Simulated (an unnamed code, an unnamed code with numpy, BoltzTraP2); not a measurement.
# Carriers in AlGaAs2, part 3 of 4

How do electrons and holes move in AlGaAs2? Find the band edges, their curvature and the transport coefficients against doping.

unnamed code; DFT PBEsol, scalar-relativistic, plane waves, PAW.

So far, gap on the ground-state mesh (eV): step 2 (a first look on a coarse mesh) 0.807; step 3 (relaxing cell and atoms, k-mesh 9×9×9, smearing width 0.02 eV) 0.817; step 4 (relaxing cell and atoms, k-mesh 9×9×9, occupations fixed) 0.819; step 6 (k-mesh 9×9×9, smearing width 0.01 eV, other band count) 0.819.

**7. Boltzmann transport at constant relaxation time**

Boltzmann transport with one relaxation time: doping only moves the chemical potential, and τ drops out of the Seebeck and Hall coefficients.

This step: DFT PBEsol, scalar-relativistic, plane waves, PAW (unnamed code with numpy post-processing).

This step gave:

```yaml
hole_density_of_states_mass_at_300_k: 1.34 m_e, all valleys
electron_density_of_states_mass_at_300_k: 0.0704 m_e, all valleys; rough where light
gap_used: 0.8188 eV
```

Rigid bands, constant relaxation time; rows that the mesh does not resolve are left out; y agrees with x. Transport, by row, the first 40 of 45 rows:

```
T (K)  doping (cm^-3, + holes)  mu - E_VBM (eV)  S x (uV/K)  S z (uV/K)  sigma/tau x (1/(Ω m s))  sigma/tau z (1/(Ω m s))  kappa_e/tau x (W/(m K s))  kappa_e/tau z (W/(m K s))  S² sigma/tau x (W/(m K² s))  S² sigma/tau z (W/(m K² s))  R_H, B along z (cm³/C)  Lorenz number (1e-8 V²/K²)  conductivity mass (m_e)  minority/majority carriers  mean S with tau ~ 1/DOS (uV/K)
  300                 -1.00e21            1.524       -38.5       -41.3                  9.12e19                  7.24e19                    6.62e14                    5.24e14                      1.35e11                      1.23e11                -0.00628                        2.42                    0.332                    9.80e-28                           -14.6
  300                 -3.00e20            1.367       -53.5       -60.4                  3.40e19                  2.46e19                    2.56e14                    1.83e14                      9.74e10                      8.96e10                 -0.0242                         2.5                    0.274                    1.40e-24                            -1.7
  300                 -1.00e20             1.27       -59.1       -83.6                  1.60e19                  9.54e18                    1.29e14                    7.49e13                      5.58e10                      6.66e10                 -0.0741                        2.67                    0.203                    1.80e-22                            64.3
  300                 -3.00e19            1.159       -40.7       -43.7                  7.77e18                  3.49e18                    6.22e13                    3.25e13                      1.29e10                       6.68e9                  -0.213                        2.75                    0.133                    4.30e-20                            16.2
  300                 -1.00e19            1.017       -55.4       -44.4                  3.26e18                  1.78e18                    2.34e13                    1.22e13                      1.00e10                       3.50e9                   -0.63                        2.37                    0.102                    3.20e-17                           -15.9
  300                  1.00e17           0.1541       758.2       767.3                  6.80e15                  5.07e15                    3.67e10                    2.98e10                       3.91e9                       2.99e9                    56.1                        1.84                    0.453                    3.20e-11                           697.5
  300                  1.00e18           0.0944       559.9         569                  6.80e16                  5.08e16                    3.67e11                    2.98e11                      2.13e10                      1.64e10                    5.61                        1.84                    0.453                    3.20e-13                           499.6
  300                  3.00e18           0.0656       465.5       474.7                  2.04e17                  1.53e17                    1.10e12                    8.93e11                      4.43e10                      3.44e10                    1.87                        1.84                    0.452                    3.50e-14                           406.2
  300                  1.00e19           0.0331       362.7       372.3                  6.84e17                  5.12e17                    3.68e12                    2.97e12                      9.00e10                      7.09e10                    0.56                        1.83                     0.45                    3.00e-15                           306.7
  300                  3.00e19           0.0011       270.4       280.6                  2.08e18                  1.56e18                    1.11e13                    8.92e12                      1.52e11                      1.23e11                   0.186                        1.82                    0.444                    2.90e-16                           222.7
  300                  1.00e20          -0.0419       172.4       182.9                  7.04e18                  5.45e18                    3.83e13                    3.07e13                      2.09e11                      1.82e11                   0.055                        1.83                    0.433                    1.60e-17                           142.2
  300                  3.00e20          -0.1026        92.3        99.4                  2.09e19                  1.73e19                    1.28e14                    1.07e14                      1.78e11                      1.71e11                  0.0179                        2.05                    0.429                    5.20e-19                            69.5
  300                  1.00e21          -0.2312          44        46.8                  6.15e19                  5.60e19                    4.37e14                    3.91e14                      1.19e11                      1.22e11                 0.00522                        2.36                    0.472                    1.10e-21                            25.6
  600                 -1.00e21            1.512       -73.8       -79.6                  9.02e19                  7.19e19                    1.29e15                    1.03e15                      4.91e11                      4.55e11                -0.00626                        2.38                    0.335                    2.50e-14                             -22
  600                 -3.00e20            1.346        -102      -117.4                  3.34e19                  2.41e19                    5.29e14                    3.69e14                      3.47e11                      3.32e11                 -0.0244                        2.62                    0.279                    2.10e-12                            36.7
  600                 -1.00e20            1.235      -110.7        -144                  1.51e19                  9.12e18                    2.79e14                    1.73e14                      1.86e11                      1.89e11                  -0.077                        3.09                    0.215                    5.40e-11                            63.8
  600                 -3.00e19            1.114      -102.2      -119.3                  6.87e18                  3.48e18                    1.30e14                    8.28e13                      7.18e10                      4.95e10                  -0.234                        3.31                    0.147                     1.80e-9                             7.4
  600                 -1.00e19           0.9911        -120      -111.4                  3.00e18                  1.61e18                    4.75e13                    2.85e13                      4.32e10                      1.99e10                  -0.657                        2.71                    0.111                     6.00e-8                           -41.5
  600                 -3.00e18           0.8817      -183.5      -169.9                  1.03e18                  6.05e17                    1.41e13                    8.22e12                      3.48e10                      1.75e10                   -2.15                        2.27                   0.0949                     1.60e-6                          -111.3
  600                 -1.00e18            0.807      -263.9      -249.9                  3.62e17                  2.20e17                    4.65e12                    2.70e12                      2.52e10                      1.37e10                   -6.42                        2.12                   0.0896                     2.10e-5                          -192.9
  600                 -1.00e17           0.6791      -454.2      -439.9                  3.72e16                  2.30e16                    4.95e11                    2.95e11                       7.67e9                       4.45e9                   -63.9                         2.2                   0.0871                      0.0025                          -383.4
  600                  1.00e17            0.369       811.9       828.2                  6.89e15                  5.58e15                    2.52e11                    1.72e11                       4.54e9                       3.82e9                      48                        5.82                    0.438                      0.0025                          -119.9
  600                  1.00e18           0.2499       638.1       648.7                  6.78e16                  5.50e16                    7.08e11                    5.94e11                      2.76e10                      2.32e10                    5.42                        1.76                    0.443                     2.50e-5                           576.5
  600                  3.00e18           0.1929       543.8       554.3                  2.03e17                  1.65e17                    2.08e12                    1.75e12                      6.01e10                      5.07e10                    1.81                        1.72                    0.443                     2.80e-6                           499.4
  600                  1.00e19           0.1297       440.3       450.7                  6.78e17                  5.51e17                    6.92e12                    5.84e12                      1.31e11                      1.12e11                   0.543                        1.72                    0.443                     2.50e-7                           398.4
  600                  3.00e19           0.0704       346.2       356.6                  2.03e18                  1.66e18                    2.09e13                    1.77e13                      2.44e11                      2.11e11                   0.181                        1.73                    0.443                     2.60e-8                           305.8
  600                  1.00e20         -5.00e-4       244.9       254.7                  6.75e18                  5.58e18                    7.14e13                    6.06e13                      4.05e11                      3.62e11                  0.0539                        1.78                    0.443                     2.00e-9                           207.4
  600                  3.00e20          -0.0816         158       166.1                  1.98e19                  1.69e19                    2.26e14                    1.94e14                      4.95e11                      4.67e11                  0.0178                        1.91                    0.448                    1.40e-10                           123.3
  600                  1.00e21          -0.2214        84.7          88                  6.07e19                  5.49e19                    7.87e14                    7.00e14                      4.36e11                      4.25e11                 0.00517                        2.15                     0.48                    2.80e-12                            53.4
  900                 -1.00e21            1.494        -105      -113.9                  8.87e19                  7.12e19                    1.86e15                    1.51e15                      9.77e11                      9.24e11                -0.00622                        2.34                     0.34                     1.10e-9                           -13.1
  900                 -3.00e20            1.312      -144.1      -164.7                  3.23e19                  2.35e19                    7.90e14                    5.57e14                      6.71e11                      6.37e11                 -0.0246                        2.69                    0.288                     3.60e-8                            51.1
  900                 -1.00e20            1.183      -163.2      -198.6                  1.40e19                  8.78e18                    4.13e14                    2.71e14                      3.71e11                      3.46e11                 -0.0802                        3.32                     0.23                     5.80e-7                            34.1
  900                 -3.00e19            1.048        -175      -202.9                  5.78e18                  3.25e18                    1.86e14                    1.28e14                      1.77e11                      1.34e11                  -0.262                        3.74                    0.171                     1.10e-5                           -23.5
  900                 -1.00e19           0.9297      -207.9      -217.9                  2.41e18                  1.35e18                    7.29e13                    5.12e13                      1.04e11                      6.42e10                  -0.748                        3.54                    0.137                     1.50e-4                           -84.7
  900                 -3.00e18           0.8142        -278      -278.1                  8.20e17                  4.72e17                    2.37e13                    1.66e13                      6.34e10                      3.65e10                   -2.41                        3.36                     0.12                      0.0022                          -168.4
  900                 -1.00e18            0.722      -353.8      -348.4                  2.92e17                  1.71e17                    1.03e13                    7.54e12                      3.66e10                      2.07e10                   -6.96                        4.14                    0.114                       0.022                          -253.6
  900                 -1.00e17           0.5962      -346.8      -287.4                  6.86e16                  4.22e16                    1.27e13                    1.02e13                       8.25e9                       3.49e9                   -26.5                          22                        -                        0.53                          -384.1
  900                  1.00e17           0.5465        -140       -22.3                  4.64e16                  3.09e16                    1.73e13                    1.31e13                       9.09e8                     15300000                   -29.3                        42.9                        -                        0.53                          -433.5
  900                  1.00e18           0.4245       558.2       603.2                  7.32e16                  6.04e16                    1.16e13                    7.34e12                      2.28e10                      2.20e10                    1.64                        16.4                    0.419                       0.023                          -424.8
  900                  3.00e18           0.3407       576.5       590.2                  1.97e17                  1.67e17                    6.90e12                    4.92e12                      6.56e10                      5.82e10                    1.61                        3.71                    0.453                      0.0026                             5.8
```

Mean of the diagonal. Seebeck coefficient against p-type doping:

```
p-type doping (cm^-3)  300 K (μV/K)  600 K (μV/K)  900 K (μV/K)
               1.0e17           761           817          -101
               1.0e18           563           642           573
               3.0e18           469           547           581
               1.0e19           366           444           491
               3.0e19           274           350           398
               1.0e20           176           248           296
               3.0e20          94.7           161           206
               1.0e21            45          85.8           120
```

Table of density of states by energy, zero at the valence-band maximum; read off at these points:

```
energy (eV)  density of states (states/eV/cell)
       -1.5                                2.90
       -1.4                                2.87
       -1.3                                2.89
       -1.2                                2.79
       -1.1                                2.75
       -1.0                                2.71
       -0.9                                1.98
       -0.8                                1.64
       -0.7                                1.33
       -0.6                                1.17
       -0.5                                1.07
       -0.4                               0.888
       -0.3                               0.726
       -0.2                               0.562
       -0.1                               0.369
        0.0                               0.025
        0.1                                   0
        0.2                                   0
        0.3                                   0
        0.4                                   0
        0.5                                   0
        0.6                                   0
        0.7                                   0
        0.8                                   0
        0.9                               0.002
        1.0                               0.008
        1.1                               0.011
        1.2                              0.0200
        1.3                               0.165
        1.4                               0.326
        1.5                               0.519
        1.6                               0.682
        1.7                               0.893
        1.8                                1.06
        1.9                                1.30
        2.0                                1.56
        2.1                                1.78
        2.2                                2.00
        2.3                                2.17
```

The hot, lightly doped rows show conduction by both carriers. Its onset is set by the gap, which a semilocal level does not get right.

Settings: bands on 18×18×18 points, 3248 star functions (5 a point), sums on 120×120×120; no shift of the gap.

The thermal density-of-states mass of electrons, 0.070 mₑ, differs from 0.061 mₑ from the curvature and the valley count: the sum on the mesh is rough for so light a band.

Measured cost of this study's runs, whether or not they are used above (AlGaAs2, 4 atoms), all on 2 threads of AMD EPYC 9R45 (Zen 5), shared host:

| program | run | level | k-mesh | cutoff | dense mesh | runs | wall time |
| --- | --- | --- | --- | --- | --- | --- | --- |
| unnamed code | SCF | PBEsol | 6×6×6 | 420 eV | – | 2 | 1.2 to 3.4 s each |
| unnamed code | cell relaxation | PBEsol | 9×9×9 | 420 eV | – | 2 | 9.4 to 11 s each |
| unnamed code | SCF, dense-mesh levels and bands, from a saved state | PBEsol | 9×9×9 | 420 eV | 18×18×18 | 1 | 17 s |
| unnamed code | SCF and states at listed k-points, from a saved state | PBEsol | 9×9×9 | 420 eV | – | 1 | 6.7 s |
| unnamed code | relaxation of atoms and states at listed k-points | PBEsol | 6×6×6 | 420 eV | – | 6 | 2.6 to 7.1 s each |
| unnamed code | DFPT phonons | PBEsol | 9×9×9 | 420 eV | – | 1 | 2.7 min |
| unnamed code | SCF | r2SCAN | 9×9×9 | 500 eV | – | 1 | 7.2 s |
| unnamed code | SCF (altered settings) | r2SCAN | 9×9×9 | 500 eV | – | 1 | 1.2 s |
| unnamed code | SCF, dense-mesh levels and bands, from a saved state | r2SCAN | 9×9×9 | 500 eV | 18×18×18 | 1 | 28 s |
| unnamed code | SCF and states at listed k-points, from a saved state | r2SCAN | 9×9×9 | 500 eV | – | 1 | 12 s |
| BoltzTraP2 | BoltzTraP2 interpolation and integration | r2SCAN | – | – | 18×18×18 | 1 | 3.9 s |

(Part 3 of 4 ends here.)

[Launcher and loader lines and one remark on files are left out of these logs.]

[Logs are printed without paths, hosts, clocks, repeated set-up lines and the standing remarks that a program may print on its own settings, such as how far it seeks lower states.]

[Hosts, paths, dates, database ids (printed as entryN), source tags and the programs' standing remarks are cut or masked in the printed files.]
